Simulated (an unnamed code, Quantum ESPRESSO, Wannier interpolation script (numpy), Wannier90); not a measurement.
## CdAu: intrinsic spin Hall effect

Wanted: a Wannier model of CdAu with spin–orbit coupling and its spin Hall conductivity.

Main program and level: unnamed code; PBE, plane waves, spinors with spin–orbit coupling; Wannier interpolation.

Most raw output is cut from this account.

## 1. The starting structure

It takes space group P-6m2 (No. 187, hexagonal). Conventional cell: a = 3.090 Å, b = 3.090 Å, c = 4.601 Å, α = 90.00°, β = 90.00°, γ = 120.00°. Nearest to Cd lie 6 Au at 2.91 Å and 6 Cd at 3.09 Å. Au has 6 Cd at 2.91 Å and 6 Au at 3.09 Å nearest. Farther neighbours are not listed.

Structure file:

```cif
data_structure
_symmetry_space_group_name_H-M 'P-6m2'
_symmetry_Int_Tables_number 187
_cell_length_a 3.0903
_cell_length_b 3.0903
_cell_length_c 4.6013
_cell_angle_alpha 90.000
_cell_angle_beta 90.000
_cell_angle_gamma 120.000
_cell_volume 38.06
loop_
_atom_site_label
_atom_site_type_symbol
_atom_site_symmetry_multiplicity
_atom_site_Wyckoff_symbol
_atom_site_fract_x
_atom_site_fract_y
_atom_site_fract_z
_atom_site_occupancy
Cd1 Cd 1 a 0.00000 0.00000 0.00000 1
Au1 Au 1 d 0.33333 0.66667 0.50000 1
```

The cell is taken from the Materials Project. The cell comes from a database of computed structures and need not be a phase that has been made.

## 2. Self-consistent run

Without spin–orbit coupling the spin Hall conductivity of a non-magnetic crystal vanishes, so the run uses two-component states. It also sets the energy scale for the windows of the Wannier step. A path through the zone is solved too, as a test for the model.

The input, input.yaml:

```yaml
crystal:
  lattice:
    - [3.0903320757, 0.0, 0.0]
    - [-1.5451660378, 2.6763060837, 0.0]
    - [0.0, 0.0, 4.60128205]
  atoms:
    - { symbol: Cd, position: [0.0, 0.0, 0.0] }
    - { symbol: Au, position: [0.33333333, 0.66666667, 0.5] }
kpoints:
  mp_grid: { grid: [8, 8, 5] }
  band_path:
    path:
      - [0.0, 0.0, 0.0]
      - [0.5, 0.0, 0.0]
      - [0.3333333333, 0.3333333333, 0.0]
      - [0.0, 0.0, 0.0]
      - [0.0, 0.0, 0.5]
      - [0.5, 0.0, 0.5]
    npoints: 15
scf:
  occupations: { method: fermi_dirac, width: 0.05 }
  n_extra_bands: 15
  max_iter: 120
  lower_state_search: "off"
hamiltonian:
  xc: pbe
  pseudopotentials: { kind: nc_fr }
magnetization:
  noncollinear: true
  spin_orbit: true
basis:
  ecutwfc: 1110.0
output:
  write_bands: true
  eigenvalues: true
checkpoint:
  write: ck
```

On the command line:

```
> dft run input.yaml --threads 4 --pin off --max-ram 9216MiB --backend cpu --events-out ev --progress --plain --runs-dir out
```

It took 18 s on 4 threads of Intel Xeon 6975P-C (Granite Rapids), shared host; peak memory 0.99 GiB.

Numbers from this step:

| Property | Result |
| --- | --- |
| Fermi energy | 17.64 eV |

The run, held to time reversal, converged; its Fermi energy lies at 17.64 eV on this program's zero.

The cutoff lies under the one recommended for these potentials, to save time; total energies need not be converged at it.

## 3. Wannier functions

The dense sums are done on a tight-binding model made from this coarse mesh. The frozen window covers the Fermi energy, where the model has to be best; the outer window reaches high to give the trial orbitals states to project on.

Trial orbitals: Cd 5s, Cd 5p, Cd 4d, Au 6s, Au 6p and Au 5d (36 spinor functions). The windows are counted from the Fermi energy of the run before: outer to 34.9 eV above it, frozen to 3.0 eV.

input.yaml, the sections that differ from step 2:

```yaml
kpoints:
  mp_grid: { grid: [8, 8, 5] }
checkpoint:
  read: ck
  post_process_only: true
output:
  wannier:
    kmesh: [5, 5, 3]
    projections:
      - { species: Cd, l: s, shell: 5 }
      - { species: Cd, l: p, shell: 5 }
      - { species: Cd, l: d, shell: 4 }
      - { species: Au, l: s, shell: 6 }
      - { species: Au, l: p, shell: 6 }
      - { species: Au, l: d, shell: 5 }
    seedname: w
    disentanglement: { window: [7.73, 52.55], frozen_window: [7.73, 20.64] }
# crystal, scf, hamiltonian, magnetization, basis: as in step 2
```

Elapsed: 29 s, on 4 threads; peak memory 1.4 GiB; 1.8 min of CPU time.

The run warns that some states missed the solver's threshold; the test on the path below shows whether that reached the model.

The run wrote the overlaps, projections and energies for the next step.

## 4. Interpolation on dense meshes

The spin Berry curvature peaks sharply where spin–orbit coupling splits states near the Fermi energy, so the sum is repeated on finer meshes, and a temperature smooths the occupation step.

A script picks the subspace from the projections, lowers the spread by a short descent, and takes spin and orbital operators from the orthonormalised projections. Pairs of states closer than 0.02 eV are damped in the spin and orbital sums (the key broadening serves the optics alone). Meshes are rounded to multiples of the Wannier mesh, and the results are averaged over the point group, which imposes its zeros and equalities. The tops of the windows are set anew from the energies on the Wannier mesh. 

The input, berry.in:

```
seed = w
model = projections
fermi_energy = 17.64285
temperature = 300
threads = 4
electrons = 23
meshes = 30 30 18  60 60 36  95 95 57
reduce_mesh = true
outer_window = 7.73 52.14
frozen_window = 7.73 20.64
subspace_iterations = 15
spread_steps = 150
start = atomic
broadening = 0.1
plane = -0.0 -0.5 -0.5  0 1 0  0 0 1
plane_points = 61
node_window = 0.2
node_mesh = 14
bands_file = bands.tsv
path = 0 0 0  0.5 0 0  0.33333333 0.33333333 0  0 0 0  0 0 0.5  0.5 0 0.5
check_window = 1.5
```

On the command line:

```
> python berry.py berry.in
```

The job ended after 53 s (4 threads; peak memory 0.41 GiB).

The model misses the run's bands near the Fermi energy by more than 50 meV r.m.s. or 400 meV, so its sums are not taken as properties.

Numbers from this step:

* least singular value of the projections: 0.1008
* miss along the path near the Fermi energy, r.m.s.: 0.08619 eV
* miss along the path near the Fermi energy, largest: 0.3629 eV

## 5. Results

| Property | Result |
| --- | --- |
| Hall conductivities | none obtained |

What this shows: No Hall value is taken from this chain: the model missed its limits, as told above.

[Logs and program files are shortened in this print: banners, set-up blocks, solver, clock and traceback lines can be left out without a mark of their own.]

[Logs are printed without paths, hosts, clocks, repeated set-up lines and the standing remarks that a program may print on its own settings, such as how far it seeks lower states.]

[Hosts, paths, dates, database ids (printed as entryN), source tags and the programs' standing remarks are cut or masked in the printed files.]

[Where a cell is said to come from a database of computed structures, the database is the Materials Project.]

[Lattice constants of own cells that a recipe calls measured were typed without a cited source.]

[This study's Quantum ESPRESSO runs used version 7.5.]
